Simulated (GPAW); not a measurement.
## Optical spectrum of CsPbCl3, level by level

Aim: to see which settings the spectrum of CsPbCl3 depends on, and what each costs.

Main program and level: GPAW 26.7.0; DFT, RPBE, plane-wave PAW (GPAW data sets), scalar-relativistic, RPA, optical limit.

### 1. Set-up

It takes space group Pm-3m (No. 221, cubic). Conventional cell: a = 5.605 Å, b = 5.605 Å, c = 5.605 Å, α = 90.00°, β = 90.00°, γ = 90.00°. Nearest to Pb lie 6 Cl at 2.80 Å. Nearest to Cs lie 12 Cl at 3.96 Å. Cl has 2 Pb at 2.80 Å and 4 Cs at 3.96 Å nearest. Farther neighbours and most contacts between anions are not listed.

### 2. Ground state

First the ground state: is it a metal or has it a gap?

This step: DFT, RPBE, plane-wave PAW (GPAW data sets), scalar-relativistic, ground state (GPAW 26.7.0).

File gs.py:

```python
from ase import Atoms
from ase.dft.bandgap import bandgap
from gpaw import GPAW, PW, FermiDirac

atoms = Atoms(['Pb', 'Cs', 'Cl', 'Cl', 'Cl'],
              cell=[[5.60500000, 0.00000000, 0.00000000],
                    [0.00000000, 5.60500000, 0.00000000],
                    [0.00000000, 0.00000000, 5.60500000]],
              scaled_positions=[[0.50000000, 0.50000000, 0.50000000],
                                [0.00000000, 0.00000000, 0.00000000],
                                [0.50000000, 0.00000000, 0.50000000],
                                [0.00000000, 0.50000000, 0.50000000],
                                [0.50000000, 0.50000000, 0.00000000]],
              pbc=[True, True, True])
atoms.calc = GPAW(mode=PW(400), xc='RPBE', kpts={'size': (4, 4, 4), 'gamma': True},
                  occupations=FermiDirac(0.05), maxiter=150, txt='gs.txt')
print('energy (eV)', atoms.get_potential_energy())
print('Fermi level (eV)', atoms.calc.get_fermi_level())
print('valence electrons', atoms.calc.get_number_of_electrons())
print('gap (eV)', bandgap(atoms.calc, output=None)[0])
print('direct gap (eV)', bandgap(atoms.calc, direct=True, output=None)[0])
atoms.calc.write('gs.gpw')
```

The run is started by

```console
> OMP_NUM_THREADS=1 python gs.py
```

Numbers of over 12 decimals in the logs are rounded to 6 here.

What it wrote:

```text
__  _  _
 | _ |_)|_||  |
 |__||  | ||/\| - 26.7.0

Versions:
  Python: 3.12.14
  ASE:    3.29.0
  Numpy:  2.5.5
  Scipy:  1.18.1
  Libxc:  7.0.0

Input parameters:
  mode=PW(ecut=400.0),
  kpts=MonkhorstPack(size=(4, 4, 4), gamma=True),
  maxiter=150,
  occupations=Occupations(name='fermi-dirac', width=0.05, fixmagmom=False),
  xc=XC(name='RPBE')

Diagonalizing LCAO Hamiltonian
Converting LCAO to pw mode
[...]
|         14 |        -1.468 |     2.000 |
|         15 |        -1.468 |     2.000 |
[...]
|         24 |         9.449 |     0.000 |
|         25 |         9.449 |     0.000 |

Gap: 1.990 eV
Transition (v -> c):
  (s=0, k=9, n=21, [0.50, 0.50, 0.50]) -> (s=0, k=9, n=22, [0.50, 0.50, 0.50])
No difference between direct/indirect transitions

--- standard output ---
energy (eV) -16.361424
Fermi level (eV) 4.186747
valence electrons 44.0
gap (eV) 1.990402
direct gap (eV) 1.990402
[key lines of the parts left out:]
Converged in 9 steps
Free energy:     -16.361424
dipole moment: (-52.494287, -52.494287, -52.494287)  # |e|*Ang
```

It took 13 s on 1 thread of Arm Neoverse V2, shared host; peak memory 0.17 GiB.

This step gave:

- energy: -16.36 eV
- Fermi energy: 4.187 eV
- gap on the k-mesh: 1.990 eV
- direct gap on the mesh: 1.990 eV
- electrons: 44

There is a gap, 1.99 eV on this mesh (points off the mesh can give less), so no carriers' term is needed.

### 3. Bands for the response

The response needs many more empty bands than the density does.

This step: DFT, RPBE, plane-wave PAW (GPAW data sets), scalar-relativistic, bands at fixed density (GPAW 26.7.0).

File nscf.py:

```python
from ase.dft.bandgap import bandgap
from gpaw import GPAW, FermiDirac

calc = GPAW('gs.gpw').fixed_density(kpts={'size': (6, 6, 6), 'gamma': True}, nbands=84, convergence={'bands': 78},
                                    occupations=FermiDirac(0.001), txt='nscf.txt')
print('gap (eV)', bandgap(calc, output=None)[0])
print('direct gap (eV)', bandgap(calc, direct=True, output=None)[0])
print('top band over the Fermi level (eV)', min(calc.get_eigenvalues(kpt=k)[77] for k in range(len(calc.get_ibz_k_points()))) - calc.get_fermi_level())
calc.write('full.gpw', mode='all')
```

The run is started by

```console
> OMP_NUM_THREADS=1 python nscf.py
```

What it wrote:

```text
Diagonalizing LCAO Hamiltonian
Converting LCAO to pw mode
convergence criteria:
- Maximum integral of absolute [eigenst]ate change: 4e-08 eV^2 / valence electron
maximum number of iterations: 150

SCF iterations
|iter     |      energy | eigst |  dens |
|iter:   1||             | +3.48 |       |
|iter:   2||             | +2.34 |       |
|iter:   3||             | +1.49 |       |
[...]
|iter:  22||             | -6.94 |       |
|iter:  23||             | -7.24 |       |
|iter:  24||             | -7.51c|       |
SCF steps: 24
  __  _  _
 | _ |_)|_||  |
 |__||  | ||/\| - 26.7.0

Versions:
  Python: 3.12.14
  ASE:    3.29.0
  Numpy:  2.5.5
  Scipy:  1.18.1
  Libxc:  7.0.0

Input parameters:
  mode=PW(ecut=400.0),
  convergence={'bands': 78},
  gpts=array([27, 27, 27]),
  kpts=MonkhorstPack(size=(6, 6, 6), gamma=True),
  maxiter=150,
  nbands=84,
  occupations=Occupations(name='fermi-dirac', width=0.001, fixmagmom=False),
  parallel={},
  xc=XC(name='RPBE')

--- standard output ---
gap (eV) 1.990402
direct gap (eV) 1.990402
top band over the Fermi level (eV) 21.112535
```

Run time: 2.9 min. Hardware: 1 thread; peak memory 0.28 GiB.

### 4. Dielectric function, RPA

Transitions between filled and empty bands, summed over the zone, give the optical response, so mesh, band count and broadening shape it.

The induced potential is part of this response.

This step: DFT, RPBE, plane-wave PAW (GPAW data sets), scalar-relativistic, RPA, optical limit (GPAW 26.7.0).

File df.py:

```python
from gpaw.response.df import DielectricFunction

df = DielectricFunction('full.gpw', frequencies={'type': 'nonlinear', 'domega0': 0.03, 'omega2': 8},
                        ecut=50,
                        eta=0.1,
                        nbands=78,
                        txt='df.txt')
for direction in ['x']:
    df.get_dielectric_function(xc='RPA', direction=direction, filename=f'df_{direction}.csv')
```

The run is started by

```console
> OMP_NUM_THREADS=1 python df.py
```

What it wrote:

```text
Using integrator: PointIntegrator
NonLinearFrequencyDescriptor(from 0.000 to 46.201 eV, 455 points)
Nonperiodic BCs:  [False False False]
Using integrator: PointIntegrator
NonLinearFrequencyDescriptor(from 0.000 to 46.201 eV, 455 points)
Nonperiodic BCs:  [False False False]

Calculating chi0 body with:
    Ground state adapter containing:
    Number of spins: 1
    Number of kpoints: 216
    Number of irreducible kpoints: 20
    Number of completely occupied states: 22
    Number of partially occupied states: 22

    Linear response parametrization:
    q_c: [0.0, 0.0, 0.0]
[...]
Calculating chi0 optical extensions with:
    Ground state adapter containing:
    Number of spins: 1
    Number of kpoints: 216
    Number of irreducible kpoints: 20
    Number of completely occupied states: 22
    Number of partially occupied states: 22

    Linear response parametrization:
    Number of frequency points: 455
    Planewave cutoff: 50.0
    Number of bands: 78
    Number of planewaves: 147
    Broadening (eta): 0.1
Integrating chi0 head and wings.

Symmetries of q_c:
    Direct symmetries (Uq -> q): 48
    Indirect symmetries (TUq -> q): 0
In total 48 allowed symmetries.

20 groups of equivalent kpoints. 90.740741% reduction.

Integral kind: spectral function wings
```

Elapsed: 24 s, on 1 thread; peak memory 0.74 GiB.

Read-outs, printed or worked out from the files:

* electronic dielectric constant ε∞, mean over x, y and z (by symmetry where fewer were run): 3.744
* main peak of Im epsilon, first axis: 3.712 eV

The Im ε, E ∥ x has structure finer than the step of the table below, so its rows give means over 0.5 eV, whole bins alone (the curve runs from 0 to 21.1 eV). Peaks (eV: height): 2.55: 2.47, 3.14: 3.88, 3.72: 4.43, 4.52: 3.41, 5.82: 3.14, 8.09: 2.11, 11.40: 2.01.

Values under the direct gap are tails of Lorentzian lines. The Im ε, E ∥ x by photon energy; means over each step:

```
photon energy (eV)  Im ε, E ∥ x
               0.5       0.0151
               1.0       0.0370
               1.5        0.100
               2.0        0.534
               2.5         1.32
               3.0         2.11
               3.5         2.56
               4.0         2.45
               4.5         2.98
               5.0         2.65
               5.5         2.61
               6.0         2.44
               6.5         1.77
               7.0         1.83
               7.5         1.44
               8.0         1.77
               8.5         1.87
               9.0         1.73
               9.5         1.16
              10.0        0.931
              10.5        0.983
              11.0         1.32
              11.5         1.69
              12.0         1.14
              12.5         1.12
              13.0         1.23
              13.5         1.40
              14.0         1.20
              14.5         1.12
              15.0         1.19
              15.5         1.43
              16.0         1.44
              16.5        0.960
              17.0         1.07
              17.5        0.995
              18.0        0.807
              18.5        0.874
              19.0        0.781
              19.5        0.681
              20.0        0.583
              20.5        0.578
```

### 5. Fewer bands

The geometry of step 4 again, with the band count changed.

How many empty bands does the window need?

Changes to df.py since step 4:

```diff
@@ -5,3 +5,3 @@
                         eta=0.1,
-                        nbands=78,
+                        nbands=40,
                         txt='df.txt')
```

The run is started by

```console
> OMP_NUM_THREADS=1 python df.py
```

What it wrote:

```text
Using integrator: PointIntegrator
NonLinearFrequencyDescriptor(from 0.000 to 33.644 eV, 410 points)
Nonperiodic BCs:  [False False False]
Using integrator: PointIntegrator
NonLinearFrequencyDescriptor(from 0.000 to 33.644 eV, 410 points)
Nonperiodic BCs:  [False False False]

Calculating chi0 body with:
    Ground state adapter containing:
    Number of spins: 1
    Number of kpoints: 216
    Number of irreducible kpoints: 20
    Number of completely occupied states: 22
    Number of partially occupied states: 22

    Linear response parametrization:
    q_c: [0.0, 0.0, 0.0]
[...]
Calculating chi0 optical extensions with:
    Ground state adapter containing:
    Number of spins: 1
    Number of kpoints: 216
    Number of irreducible kpoints: 20
    Number of completely occupied states: 22
    Number of partially occupied states: 22

    Linear response parametrization:
    Number of frequency points: 410
    Planewave cutoff: 50.0
    Number of bands: 40
    Number of planewaves: 147
    Broadening (eta): 0.1
Integrating chi0 head and wings.

Symmetries of q_c:
    Direct symmetries (Uq -> q): 48
    Indirect symmetries (TUq -> q): 0
In total 48 allowed symmetries.

20 groups of equivalent kpoints. 90.740741% reduction.

Integral kind: spectral function wings
```

The job ended after 12 s (1 thread; peak memory 0.69 GiB).

This step gave:

| Property | Result |
| --- | --- |
| electronic dielectric constant ε∞, mean over x, y and z (by symmetry where fewer were run) | 3.698 |
| main peak of Im epsilon, first axis | 3.713 eV |

The runs together. Im ε against photon energy; read off at these points:

```
photon energy (eV)  base run  fewer bands
              0.00         0            0
              0.50    0.0148       0.0148
              1.00    0.0360       0.0359
              1.50    0.0886       0.0883
              2.00     0.871        0.866
              2.50      2.03         2.01
              3.00      1.94         1.92
              3.14      3.87         3.85
              3.50      1.73         1.73
              3.72      4.43         4.42
              4.00      2.14         2.15
              4.50      3.35         3.36
              5.00      2.74         2.75
              5.22      2.94         2.92
              5.50      2.43         2.41
              5.82      3.14         3.14
              6.00      2.28         2.30
              6.50      1.78         1.78
              7.00      1.79         1.82
              7.50      1.37            -
              8.00      1.92            -
              8.50      1.79            -
              9.00      1.68            -
              9.50      1.09            -
             10.00     0.958            -
             10.50     0.924            -
             11.00      1.28            -
             11.50      1.81            -
             12.00      1.11            -
             12.50      1.11            -
             13.00      1.30            -
             13.50      1.41            -
             14.00      1.18            -
             14.50      1.10            -
             15.00      1.20            -
             15.50      1.39            -
             16.00      1.41            -
             16.50     0.941            -
             17.00      1.10            -
             17.50      1.09            -
             18.00     0.790            -
             18.50     0.843            -
             19.00     0.757            -
             19.50     0.694            -
             20.00     0.562            -
             20.50     0.573            -
             21.00     0.567            -
```

ε∞ goes from 3.74 to 3.70 and the main peak stays at 3.71 eV, at about the same cost with the bands' step included (this step alone took 12 s, against 24 s).

The most distinct maxima of the Im ε (base run) lie at 2.55, 3.14, 3.72, 4.52 and 5.82 eV, the highest at 3.72 eV. 

### 6. Long-range kernel, α = 0.8 with scissors of 1.5 eV

A model kernel that shifts strength to the edge, as excitons do.

This step: DFT, RPBE, plane-wave PAW (GPAW data sets), scalar-relativistic, linear-response TDDFT with the long-range kernel, α = 0.8, optical limit (GPAW 26.7.0).

File df.py:

```python
from gpaw.response.df import DielectricFunction

df = DielectricFunction('full.gpw', frequencies={'type': 'nonlinear', 'domega0': 0.03, 'omega2': 8},
                        ecut=50,
                        eta=0.1,
                        nbands=78,
                        eshift=1.5,
                        txt='df.txt')
for direction in ['x']:
    df.get_dielectric_function(xc='LR0.8', direction=direction, filename=f'df_{direction}.csv')
```

The run is started by

```console
> OMP_NUM_THREADS=1 python df.py
```

What it wrote:

```text
Using integrator: PointIntegrator
NonLinearFrequencyDescriptor(from 0.000 to 46.201 eV, 455 points)
Nonperiodic BCs:  [False False False]
Using integrator: PointIntegrator
NonLinearFrequencyDescriptor(from 0.000 to 46.201 eV, 455 points)
Nonperiodic BCs:  [False False False]

Calculating chi0 body with:
    Ground state adapter containing:
    Number of spins: 1
    Number of kpoints: 216
    Number of irreducible kpoints: 20
    Number of completely occupied states: 22
    Number of partially occupied states: 22

    Linear response parametrization:
    q_c: [0.0, 0.0, 0.0]
[...]
Calculating chi0 optical extensions with:
    Ground state adapter containing:
    Number of spins: 1
    Number of kpoints: 216
    Number of irreducible kpoints: 20
    Number of completely occupied states: 22
    Number of partially occupied states: 22

    Linear response parametrization:
    Number of frequency points: 455
    Planewave cutoff: 50.0
    Number of bands: 78
    Number of planewaves: 147
    Broadening (eta): 0.1
Integrating chi0 head and wings.

Symmetries of q_c:
    Direct symmetries (Uq -> q): 48
    Indirect symmetries (TUq -> q): 0
In total 48 allowed symmetries.

20 groups of equivalent kpoints. 90.740741% reduction.

Integral kind: spectral function wings
```

Elapsed: 24 s, on 1 thread; peak memory 0.74 GiB.

Numbers from this step:

| Quantity | Value |
| --- | --- |
| electronic dielectric constant ε∞, mean over x, y and z (by symmetry where fewer were run) | 3.539 |
| main peak of Im epsilon, first axis | 5.175 eV |

(Part 1 of 2 ends here.)

[Machine, clock and banner lines and Python warnings are left out of the logs.]

[Logs are printed without paths, hosts, clocks, repeated set-up lines and the standing remarks that a program may print on its own settings, such as how far it seeks lower states.]

[Hosts, paths, dates, database ids (printed as entryN), source tags and the programs' standing remarks are cut or masked in the printed files.]
